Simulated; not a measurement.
# ZnO (P6_3mc): P_Zn, q = 0

How does the lattice of ZnO (P6_3mc) respond to P_Zn at charge 0, and which states lie at the filling edge? The model is a cell of 72 host atoms with 1 Zn taken out and 1 P put in.

Main program and level: unnamed code; plane-wave PAW DFT, r2SCAN; relaxation and single points of a defect supercell.

**1. Starting point**

The cell holds 72 atoms: 35 Zn, 36 O and 1 P. Cell: a = 9.705 Å, b = 9.705 Å, c = 10.424 Å, α = 90.0°, β = 90.0°, γ = 120.0°. It derives from ZnO (space group P6_3mc). Nearest the centre at fractional (0.444, 0.556, 0.500): P38 at 0.00 Å, O11 at 1.97 Å, O43 at 1.97 Å, O35 at 1.97 Å, O40 at 1.98 Å, Zn9 at 3.21 Å, Zn41 at 3.21 Å, Zn13 at 3.21 Å.

Known beforehand: the electronic dielectric constant, (5.30, 5.30, 5.34), and the static one, (10.07, 10.07, 10.93), from a response run on this crystal (DFPT, PBEsol) at that run's own cell.

The cell's shortest repeat is 9.7 Å.

The run is spin-polarised, with the moment locked to 1 μB.

**2. Relaxing the atoms, r2SCAN**

Random displacements of about 0.05 Å break the site symmetry at the start, so that the relaxation can reach a distorted minimum if there is one. Forces are taken at one point at (¼, ¼, ¼). The electron count is odd, so at least one spin is unpaired; this run locks the moment at 1 μB.

q0_M1.relax/input.yaml reads:

```yaml
crystal:
  lattice:
    - [9.70468648, 0.0, 0.0]
    - [-4.85234324, 8.40450503, 0.0]
    - [0.0, 0.0, 10.424417]
  atoms:
    - { symbol: Zn, position: [0.22222222, 0.11111111, 0.25020876] }
    - { symbol: Zn, position: [0.11111111, 0.22222222, 0.00020876] }
    - { symbol: O, position: [0.22222222, 0.11111111, 0.43994624] }
    - { symbol: O, position: [0.11111111, 0.22222222, 0.18994624] }
    - { symbol: Zn, position: [0.22222222, 0.11111111, 0.75020876] }
    - { symbol: Zn, position: [0.11111111, 0.22222222, 0.50020876] }
    - { symbol: O, position: [0.22222222, 0.11111111, 0.93994624] }
    - { symbol: O, position: [0.11111111, 0.22222222, 0.68994624] }
    - { symbol: Zn, position: [0.22222222, 0.44444444, 0.25020876] }
    - { symbol: Zn, position: [0.11111111, 0.55555556, 0.00020876] }
    - { symbol: O, position: [0.22222222, 0.44444444, 0.43994624] }
    - { symbol: O, position: [0.11111111, 0.55555556, 0.18994624] }
    - { symbol: Zn, position: [0.22222222, 0.44444444, 0.75020876] }
    - { symbol: Zn, position: [0.11111111, 0.55555556, 0.50020876] }
    - { symbol: O, position: [0.22222222, 0.44444444, 0.93994624] }
    - { symbol: O, position: [0.11111111, 0.55555556, 0.68994624] }
    - { symbol: Zn, position: [0.22222222, 0.77777778, 0.25020876] }
    - { symbol: Zn, position: [0.11111111, 0.88888889, 0.00020876] }
    - { symbol: O, position: [0.22222222, 0.77777778, 0.43994624] }
    - { symbol: O, position: [0.11111111, 0.88888889, 0.18994624] }
    - { symbol: Zn, position: [0.22222222, 0.77777778, 0.75020876] }
    - { symbol: Zn, position: [0.11111111, 0.88888889, 0.50020876] }
    - { symbol: O, position: [0.22222222, 0.77777778, 0.93994624] }
    - { symbol: O, position: [0.11111111, 0.88888889, 0.68994624] }
    - { symbol: Zn, position: [0.55555556, 0.11111111, 0.25020876] }
    - { symbol: Zn, position: [0.44444444, 0.22222222, 0.00020876] }
    - { symbol: O, position: [0.55555556, 0.11111111, 0.43994624] }
    - { symbol: O, position: [0.44444444, 0.22222222, 0.18994624] }
    - { symbol: Zn, position: [0.55555556, 0.11111111, 0.75020876] }
    - { symbol: Zn, position: [0.44444444, 0.22222222, 0.50020876] }
    - { symbol: O, position: [0.55555556, 0.11111111, 0.93994624] }
    - { symbol: O, position: [0.44444444, 0.22222222, 0.68994624] }
    - { symbol: Zn, position: [0.55555556, 0.44444444, 0.25020876] }
    - { symbol: Zn, position: [0.44444444, 0.55555556, 0.00020876] }
    - { symbol: O, position: [0.55555556, 0.44444444, 0.43994624] }
    - { symbol: O, position: [0.44444444, 0.55555556, 0.18994624] }
    - { symbol: Zn, position: [0.55555556, 0.44444444, 0.75020876] }
    - { symbol: P, position: [0.44444444, 0.55555556, 0.50020876] }
    - { symbol: O, position: [0.55555556, 0.44444444, 0.93994624] }
    - { symbol: O, position: [0.44444444, 0.55555556, 0.68994624] }
    - { symbol: Zn, position: [0.55555556, 0.77777778, 0.25020876] }
    - { symbol: Zn, position: [0.44444444, 0.88888889, 0.00020876] }
    - { symbol: O, position: [0.55555556, 0.77777778, 0.43994624] }
    - { symbol: O, position: [0.44444444, 0.88888889, 0.18994624] }
    - { symbol: Zn, position: [0.55555556, 0.77777778, 0.75020876] }
    - { symbol: Zn, position: [0.44444444, 0.88888889, 0.50020876] }
    - { symbol: O, position: [0.55555556, 0.77777778, 0.93994624] }
    - { symbol: O, position: [0.44444444, 0.88888889, 0.68994624] }
    - { symbol: Zn, position: [0.88888889, 0.11111111, 0.25020876] }
    - { symbol: Zn, position: [0.77777778, 0.22222222, 0.00020876] }
    - { symbol: O, position: [0.88888889, 0.11111111, 0.43994624] }
    - { symbol: O, position: [0.77777778, 0.22222222, 0.18994624] }
    - { symbol: Zn, position: [0.88888889, 0.11111111, 0.75020876] }
    - { symbol: Zn, position: [0.77777778, 0.22222222, 0.50020876] }
    - { symbol: O, position: [0.88888889, 0.11111111, 0.93994624] }
    - { symbol: O, position: [0.77777778, 0.22222222, 0.68994624] }
    - { symbol: Zn, position: [0.88888889, 0.44444444, 0.25020876] }
    - { symbol: Zn, position: [0.77777778, 0.55555556, 0.00020876] }
    - { symbol: O, position: [0.88888889, 0.44444444, 0.43994624] }
    - { symbol: O, position: [0.77777778, 0.55555556, 0.18994624] }
    - { symbol: Zn, position: [0.88888889, 0.44444444, 0.75020876] }
    - { symbol: Zn, position: [0.77777778, 0.55555556, 0.50020876] }
    - { symbol: O, position: [0.88888889, 0.44444444, 0.93994624] }
    - { symbol: O, position: [0.77777778, 0.55555556, 0.68994624] }
    - { symbol: Zn, position: [0.88888889, 0.77777778, 0.25020876] }
    - { symbol: Zn, position: [0.77777778, 0.88888889, 0.00020876] }
    - { symbol: O, position: [0.88888889, 0.77777778, 0.43994624] }
    - { symbol: O, position: [0.77777778, 0.88888889, 0.18994624] }
    - { symbol: Zn, position: [0.88888889, 0.77777778, 0.75020876] }
    - { symbol: Zn, position: [0.77777778, 0.88888889, 0.50020876] }
    - { symbol: O, position: [0.88888889, 0.77777778, 0.93994624] }
    - { symbol: O, position: [0.77777778, 0.88888889, 0.68994624] }
  host:
    repeats: [3, 3, 2]
    atoms:
      - { symbol: Zn, position: [0.66666667, 0.33333333, 0.50041752] }
      - { symbol: Zn, position: [0.33333333, 0.66666667, 0.00041752] }
      - { symbol: O, position: [0.66666667, 0.33333333, 0.87989248] }
      - { symbol: O, position: [0.33333333, 0.66666667, 0.37989248] }
basis:
  ecutwfc: 500
  xc_grid: 2
hamiltonian:
  xc: r2scan
  pseudopotentials: { kind: paw, paw: { folder: soft_1 } }
kpoints:
  mp_grid: { grid: [1, 1, 1], shift: [0.25, 0.25, 0.25] }
magnetization:
  spin_polarized: true
  initial_magnetization: 1
  spin_locking: { lock_magnetization: hard }
scf:
  occupations: { method: fixed }
  max_iter: 60
output:
  forces: true
  charged_corrections:
    epsilon: [5.3, 5.3, 5.34]
    static_epsilon: [10.07, 10.07, 10.93]
    defect_position: [0.444444, 0.555556, 0.500209]
relax:
  f_tol: 0.02
  max_steps: 80
  random_displacement: { amplitude: 0.05, seed: 4728 }
checkpoint:
  write: "../q0_M1.relax.run"
  compress: false
  write_wavefunctions: true
  write_every: 100000
```

On the command line:

```bash
dft run input.yaml --threads 4 --pin off --max-ram 15073MiB --backend cpu --events-out ev --progress --plain --runs-dir out
```

Numbers of over 12 decimals in the logs are rounded to 6 here.

What it wrote:

```text
[... repeated set-up lines and file paths are left out, and long positions are rounded to six places ...]
Warning: This run holds its total moment fixed (magnetization.spin_locking.lock_magnetization: hard) and mixes its density by anderson or broyden (scf.mixing.algorithm, typed or taken by auto). [...]
Engine: dft, aarch64-unknown-linux-gnu
Pseudopotentials: kind: paw
Pseudopotential: Zn, paw, valence charge 12, recommended cutoff 500 eV (meta_gga), soft_1/Zn.paw
Pseudopotential: O, paw, valence charge 6, recommended cutoff 500 eV (meta_gga), soft_1/O.paw
Pseudopotential: P, paw, valence charge 5, recommended cutoff 500 eV (meta_gga), soft_1/P.paw
Functional definition: r2SCAN
  parameter k0 = 0.174
  parameter k1 = 0.065
  parameter a1 = 4.9479
  exchange = r2scan_x(k0 = k0, k1 = k1, a1 = a1)
  correlation = r2scan_c
Crystal: 72 atoms, lattice volume = 850.248 Å³
Basis set: ecut = 500 eV, 21561 PW (Γ), exchange–correlation on 144×144×160 points (8 copies of the dense FFT grid, shifted against one another)
Bands: 393, of which v1, the nominal top of the filled ones, is band 321 counted from 1 (320 counted from 0)
Symmetry: 1 space group operations
k-points: 1
Non-local potential: Zn, projectors of the file, l = 0: 2, l = 1: 2, l = 2: 3, l = 3: 1
Non-local potential: O, projectors of the file, l = 0: 2, l = 1: 2, l = 2: 1
Non-local potential: P, projectors of the file, l = 0: 2, l = 1: 2, l = 2: 1
PAW form: soft (Blöchl's): semilocal exchange-correlation on the pseudo side does not see the compensation charge
PAW frozen core: Zn, regenerated for the run's functional (the file was generated under x = pbe(κ = 0.804, μ = 0.219515), c = pbe(β = 0.066725))
PAW frozen core: O, regenerated for the run's functional (the file was generated under x = pbe(κ = 0.804, μ = 0.219515), c = pbe(β = 0.066725))
PAW frozen core: P, regenerated for the run's functional (the file was generated under x = pbe(κ = 0.804, μ = 0.219515), c = pbe(β = 0.066725))
PAW one-centre angular grid: Zn, 590 points (default); XC on 160 Gauss nodes
PAW one-centre angular grid: O, 302 points (default); XC on 160 Gauss nodes
PAW one-centre angular grid: P, 302 points (default); XC on 160 Gauss nodes
Initial density: superposition of atomic densities (chi_scale 0.1, normalization cell, long waves kept (reshape's long-wave potential 0.42 eV rms))
Starting moments: Σ|m| = 1 μB on 72 of 72 sites
Initial wavefunctions: pseudopotential atomic-orbital guess
Functional: x = r2scan, c = r2scan; τ floored in thin density (d = 2e-4 eV/Å³)
SCF iter   1: F=—  HF=-137669.865973 eV  |F-HF|=—  |Δ(HF+E_count)|=         —  Δρ=6.52e-2 (↑6.23e-2 ↓6.52e-2)  dr2=1.01e2  dr2_τ=4.50e-1  dr2_m=3.38e-2  M=1.000 μB ∫|m|=1.012 μB  β_m=1.20  ethr=3.10e-3  ⟨swp⟩=5.0  Hψ=2868  notcnv=0  defer=140
preconditioner: auto → Resta (q_TF=auto, 2.603 Å⁻¹)  ε∞=5.6  [insulator: Δε(μ)=0.166 eV  Ē_g=14.957 eV  n_scr=242 (ndim 8)  ℏωp=32.2 eV  f_vac=0.000  ε∞_Penn≈5.6]
spin=Collinear: Resta preconditioning applied to the charge; magnetization (m = ρ↑ − ρ↓) channel mixes plain (no charge-response kernel on spin).
SCF iter   2: F=—  HF=-137650.487301 eV  |F-HF|=—  |Δ(HF+E_count)|=    1.94e1  Δρ=3.35e-2 (↑3.35e-2 ↓3.32e-2)  dr2=2.97e1  dr2_τ=1.08e-1  dr2_m=5.43e-3  M=1.000 μB ∫|m|=1.046 μB  β_m=1.20  ethr=3.10e-3  ⟨swp⟩=2.5  Hψ=1436  notcnv=0  defer=138  κ⁻¹=1.0e0(r=1)
SCF iter   3: F=—  HF=-137645.966466 eV  |F-HF|=—  |Δ(HF+E_count)|=    4.52e0  Δρ=1.02e-2 (↑9.79e-3 ↓1.02e-2)  dr2=4.00e0  dr2_τ=2.90e-2  dr2_m=4.95e-3  M=1.000 μB ∫|m|=1.095 μB  β_m=1.20  ethr=3.10e-3  ⟨swp⟩=2.0  Hψ=1228  notcnv=0  defer=140  κ⁻¹=4.2e-2(r=2)
SCF iter   4: F=—  HF=-137645.293425 eV  |F-HF|=—  |Δ(HF+E_count)|=   6.73e-1  Δρ=5.56e-3 (↑5.55e-3 ↓5.56e-3)  dr2=8.66e-1  dr2_τ=8.49e-3  dr2_m=1.48e-3  M=1.000 μB ∫|m|=1.063 μB  β_m=1.20  ethr=6.23e-4  ⟨swp⟩=3.5  Hψ=1468  notcnv=0  defer=141  κ⁻¹=8.9e-3(r=3)
SCF iter   5: F=—  HF=-137645.618909 eV  |F-HF|=—  |Δ(HF+E_count)|=   3.25e-1  Δρ=3.57e-3 (↑3.57e-3 ↓3.44e-3)  dr2=2.47e-1  dr2_τ=2.24e-3  dr2_m=7.49e-4  M=1.000 μB ∫|m|=1.057 μB  β_m=1.20  ethr=1.35e-4  ⟨swp⟩=3.0  Hψ=1271  notcnv=0  defer=141  κ⁻¹=1.3e-3(r=4)
SCF iter   6: F=—  HF=-137645.788403 eV  |F-HF|=—  |Δ(HF+E_count)|=   1.69e-1  Δρ=1.73e-3 (↑1.54e-3 ↓1.73e-3)  dr2=5.09e-2  dr2_τ=3.72e-4  dr2_m=1.09e-3  M=1.000 μB ∫|m|=1.071 μB  β_m=1.20  ethr=3.86e-5  ⟨swp⟩=3.0  Hψ=1469  notcnv=0  defer=141  κ⁻¹=5.5e-4(r=5)
SCF iter   7: F=—  HF=-137645.772269 eV  |F-HF|=—  |Δ(HF+E_count)|=   1.61e-2  Δρ=8.53e-4 (↑8.53e-4 ↓7.80e-4)  dr2=1.47e-2  dr2_τ=1.73e-4  dr2_m=2.48e-4  M=1.000 μB ∫|m|=1.073 μB  β_m=1.20  ethr=7.94e-6  ⟨swp⟩=3.0  Hψ=1234  notcnv=0  defer=141  κ⁻¹=7.4e-5(r=6)
SCF iter   8: F=—  HF=-137645.766053 eV  |F-HF|=—  |Δ(HF+E_count)|=   6.22e-3  Δρ=5.62e-4 (↑5.62e-4 ↓5.52e-4)  dr2=7.48e-3  dr2_τ=8.38e-5  dr2_m=4.68e-5  M=1.000 μB ∫|m|=1.069 μB  β_m=1.20  ethr=2.29e-6  ⟨swp⟩=2.0  Hψ=1267  notcnv=0  defer=141  κ⁻¹=1.6e-5(r=7)
SCF iter   9: F=—  HF=-137645.766592 eV  |F-HF|=—  |Δ(HF+E_count)|=   5.39e-4  Δρ=2.22e-4 (↑2.19e-4 ↓2.22e-4)  dr2=7.65e-4  dr2_τ=8.95e-6  dr2_m=2.63e-5  M=1.000 μB ∫|m|=1.062 μB  β_m=1.20  ethr=1.17e-6  ⟨swp⟩=3.0  Hψ=1592  notcnv=0  defer=141  κ⁻¹=3.3e-6(r=8)
[...]
relax step   9: F+E_penalty+E_count = -137648.53414538 eV  Δ(F+E_penalty+E_count) = -3.287e-2 eV  max|allowed force component| = 4.992e-2 eV/Å  Δτ_max = 0.0645 Å  (6 SCF iters, dr2 threshold 1.00e-4 eV, accepted)
relax step  10: F+E_penalty+E_count = -137648.53415736 eV  Δ(F+E_penalty+E_count) = -1.199e-5 eV  max|allowed force component| = 5.116e-2 eV/Å  Δτ_max = 0.0000 Å  (6 SCF iters, accepted)
relax step  11: F+E_penalty+E_count = -137648.53588003 eV  Δ(F+E_penalty+E_count) = -1.723e-3 eV  max|allowed force component| = 2.435e-2 eV/Å  Δτ_max = 0.0178 Å  (9 SCF iters, accepted)
[...]
relax step  12: F+E_penalty+E_count = -137648.53619230 eV  Δ(F+E_penalty+E_count) = -3.123e-4 eV  max|allowed force component| = 7.471e-3 eV/Å  Δτ_max = 0.0051 Å  (8 SCF iters, accepted)
NSCF: frozen V_eff on 1 k-points
the band table was solved once a step of the walk had ended and its energy, with any forces and stress, was formed, with the checks that follow a solve (3038 applications of the Hamiltonian). They found nothing against the state; [...]
iter 1 solved again at ethr=2.34e-12 eV; its pass at ethr=3.10e-3 eV (dr2=1.50e-8 eV) is discarded
SCF iter   1: F=—  HF=-137648.536192 eV  |F-HF|=—  |Δ(HF+E_count)|=         —  Δρ=1.05e-6 (↑1.05e-6 ↓9.95e-7)  dr2=1.49e-8  dr2_τ=1.91e-10  dr2_m=4.55e-11  M=1.000 μB ∫|m|=1.052 μB  β_m=1.20  ethr=2.34e-12  ⟨swp⟩=2.0  Hψ=2768  notcnv=0
SCF iter   2: F=-137648.536192 eV  HF=-137648.536192 eV  |F-HF|=1.78e-8  |Δ(HF+E_count)|=   1.85e-8  Δρ=7.62e-7 (↑7.52e-7 ↓7.62e-7)  dr2=9.10e-9  dr2_τ=1.03e-10  dr2_m=1.89e-12  M=1.000 μB ∫|m|=1.052 μB  ethr=2.33e-12  ⟨swp⟩=2.5  Hψ=1436  notcnv=0
SCF 13 converged in 2 iterations: F = -137648.536192 eV  dr2 = 9.10e-9
NSCF: frozen V_eff on 1 k-points
the band table was solved once a step of the walk had ended and its energy, with any forces and stress, was formed, with the checks that follow a solve (2230 applications of the Hamiltonian). They found nothing against the state; [...]
SCF converged after 2 iterations
Stability not checked: this state was not tested for a lower state beside it, because the mixer in use, unlike msr1, does not test its closes by its own steps (another_mixer; see scf.mixing.algorithm and scf.lower_state_search)
Magnetization: 1.0000 μB (321.0000 up, 320.0000 down)
Absolute magnetization: 1.0669 μB (∫|ρ↑−ρ↓|, with the PAW one-centre terms)
Spin contamination: 0.0002 ħ² per cell (⟨S²⟩ above its minimum at these occupations)
Per-site moments (μB) at R_I (Å): [(0.00193964, 0.804081), (0.00245285, 0.811816), (0.00858278, 0.801953), [... 69 left out ...]
Free energy (F): -137648.536192 eV
Harris-Foulkes:  -137648.536192 eV  (|F-HF|=1.78e-8)
Internal energy: -137648.536192 eV  (E = F + TS)
E sigma→0 (E₀):  -137648.536192 eV
Fermi energy:    9.525080 (↑ 9.525080, ↓ 7.498854) eV
--- Per-component energies (eV) ---
  E_band       = 813.524763
  E_kinetic    = 11272.825382
  E_local      = -78896.483387  (includes V_loc(G=0)·N_el)
  E_nonlocal   = 31005.714079
  E_hartree    = 29819.004689
  E_xc         = -5046.331980
  E_vxc        = -5505.462211  (∫ρ·V_xc dr)
  E_paw        = -73648.464166  (= ΣΔE_a)
  E_vpaw       = -17025.349398  (= ΣTr[D̂ρ^β])
  E_aug_tail   = 0.011628  (compensation charges beyond the density's cutoff)
  E_vtau       = 324.259270  (kinetic-family band-sum trace: ∫τ·v_τ [+ j·A + Jᵃ·Aᵃ] dr)
  E_ewald      = -52147.180124
  E_core_change = -7.632313  (= ΣΔE_core)
  E_smearing   = -0.000000  (= −TS)
  E_closure    = 0.000000  (closes the sum)
  Σ components = -137648.536192   (vs F -137648.536192, Δ=0.00e0)
--- Forces (eV/Å), atoms counted from 1 ---
  atom   1  Zn     0.00085917    -0.00133225    -0.00015552
  atom   2  Zn     0.00017544     0.00033763     0.00017581
  [... 6 atoms left out ...]
  atom   9  Zn     0.00080805     0.00135805    -0.00207363
  [... 1 atom left out ...]
  atom  11  O     -0.00153346     0.00180922    -0.00093427
  [... 1 atom left out ...]
  atom  13  Zn     0.00265238    -0.00050805     0.00093299
  [... 19 atoms left out ...]
  atom  33  Zn     0.00310271     0.00090807     0.00696608
  [... 1 atom left out ...]
  atom  35  O     -0.00248966    -0.00112229    -0.00426806
  [... 2 atoms left out ...]
  atom  38  P      0.00405745     0.00198870     0.00747535
  [... 1 atom left out ...]
  atom  40  O     -0.00209693    -0.00267299    -0.00727802
  atom  41  Zn     0.00081926    -0.00015237     0.00102139
  [... 1 atom left out ...]
  atom  43  O     -0.00208985    -0.00472559    -0.00153155
  [... 1 atom left out ...]
  atom  45  Zn     0.00024359    -0.00012642    -0.00033247
  [... 27 atoms left out ...]
  max |Σ_I F_I| component: 1.34e-2 eV/Å
--- Band table (eV) ---
  k-point 0 ↑: bands = ["-14.7823", "-13.2157", "-13.2131", "-12.0692", [... 385 left out ...] "17.5346", "17.6635", "17.7072", "17.7715"]
  k-point 0 ↓: bands = ["-14.7632", "-13.1928", "-13.1890", "-12.0472", [... 385 left out ...] "17.5664", "17.6946", "17.7415", "17.8039"]
--- Relaxed structure (12 steps of the walk, 12 accepted, 0 SCFs on fresh bases) ---
  F+E_penalty+E_count = -137648.53619230 eV   max|allowed force component| = 7.471e-3 eV/Å
  atoms:
    - { symbol: Zn, position: [0.224075, 0.112821, 0.249013] }
    - { symbol: Zn, position: [0.108992, 0.222918, 0.003642] }
    [... 6 atoms left out ...]
    - { symbol: Zn, position: [0.224859, 0.447636, 0.248159] }
    [... 1 atom left out ...]
    - { symbol: O, position: [0.260909, 0.473451, 0.459764] }
    [... 1 atom left out ...]
    - { symbol: Zn, position: [0.209170, 0.442863, 0.756387] }
    [... 19 atoms left out ...]
    - { symbol: Zn, position: [0.559650, 0.439806, 0.243855] }
    [... 1 atom left out ...]
    - { symbol: O, position: [0.611930, 0.388127, 0.403558] }
    [... 2 atoms left out ...]
    - { symbol: P, position: [0.446506, 0.552843, 0.508962] }
    [... 1 atom left out ...]
    - { symbol: O, position: [0.432793, 0.566968, 0.666752] }
    - { symbol: Zn, position: [0.551737, 0.774603, 0.247643] }
    [... 1 atom left out ...]
    - { symbol: O, position: [0.526144, 0.738271, 0.459696] }
    [... 1 atom left out ...]
    - { symbol: Zn, position: [0.556854, 0.790466, 0.756539] }
    [... 27 atoms left out ...]
```

Run time: 15 min. Hardware: 4 threads of Arm Neoverse V1, shared host; peak memory 5 GiB; 60 min of CPU time.

Relaxation path:

```csv
step,energy less that of the first step (eV),largest force component (eV/Å)
1,0.0000,1.3047
2,-0.6308,0.9080
3,-1.2894,1.4223
4,-1.8618,1.0644
5,-2.0882,2.2809
6,-2.5092,0.8192
7,-2.7207,0.5224
8,-2.7325,0.4967
9,-2.7654,0.0499
10,-2.7654,0.0512
11,-2.7671,0.0243
12,-2.7674,0.0075
```

The atoms that moved most (Å, from the sites as typed, ahead of the random displacement, the mean shift of all atoms taken out):

```
atom      dx      dy      dz  length
 O35   0.819  -0.471  -0.383   1.020
 O43  -0.095  -0.330   0.202   0.398
 O11   0.234   0.246   0.203   0.395
 O40  -0.170   0.098  -0.245   0.314
 O27   0.131  -0.192   0.018   0.233
 O59   0.231  -0.017   0.017   0.233
Zn14   0.014   0.103   0.094   0.140
Zn46  -0.079  -0.064   0.094   0.139
```

The largest force component ends at 0.0075 eV/Å, within the tolerance of 0.02 eV/Å. The energy fell by 2.77 eV, counted from the randomly displaced start.

Neighbours of P38 at the end:

| atom | distance (Å) |
| --- | --- |
| O43 | 1.646 |
| O11 | 1.647 |
| O40 | 1.661 |
| O35 | 2.984 |
| Zn37 | 3.059 |
| Zn6 | 3.248 |
| Zn70 | 3.252 |
| Zn46 | 3.255 |
| Zn14 | 3.255 |
| Zn13 | 3.262 |
| Zn45 | 3.264 |
| O36 | 3.289 |
| Zn9 | 3.296 |
| Zn30 | 3.300 |
| Zn41 | 3.301 |
| Zn62 | 3.304 |

(Continued in part 2 of 2.)

[Logs are printed without paths, hosts, clocks, repeated set-up lines and the standing remarks that a program may print on its own settings, such as how far it seeks lower states.]

[Hosts, paths, dates, database ids (printed as entryN), source tags and the programs' standing remarks are cut or masked in the printed files.]

[A defect's name tells the site on which it was built; relaxed atoms can leave that site.]

[For some hosts the program warned that the k-mesh of the response run may be too coarse for force constants and the static dielectric constant; such warnings are not shown here.]
